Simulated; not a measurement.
**K (bcc): relaxation for a chemical potential**

Symmetry: Im-3m, No. 229, cubic system. Conventional cell: a = 5.337 Å, b = 5.337 Å, c = 5.337 Å, α = 90.00°, β = 90.00°, γ = 90.00°. Nearest to K lie 8 K at 4.62 Å.

```xyz
1
Lattice="-2.6684 2.6684 2.6684 2.6684 -2.6684 2.6684 2.6684 2.6684 -2.6684" Properties=species:S:1:pos:R:3 pbc="T T T"
K     0.0000    0.0000    0.0000
```

| Property | Result |
| --- | --- |
| method | plane-wave PAW DFT, r2SCAN; relaxation of a reference phase for chemical potentials; PAW set soft_1 |
| program | unnamed code |
| settings | cutoff 500 eV, 11×11×11 k-mesh, smearing width 0.05 eV, PAW set soft 1 |
| cost | 1 run, 3.9 s in all on 4 threads of Intel Xeon Platinum 8488C (Sapphire Rapids), shared host (the runs of this entry) |
| notes | The database entry behind the starting cell lists a temperature near 5 K. |
| volume per atom, start and end | 71.32 and 76.00 Å³ |
| cell vectors at the end, lengths | 4.622, 4.622, 4.622 Å |

The cell grew by 6.6 % in volume. The energy per atom is on the program's own zero and has a meaning only in differences between runs alike.

[Logs are printed without paths, hosts, clocks, repeated set-up lines and the standing remarks that a program may print on its own settings, such as how far it seeks lower states.]

[Hosts, paths, dates, database ids (printed as entryN), source tags and the programs' standing remarks are cut or masked in the printed files.]
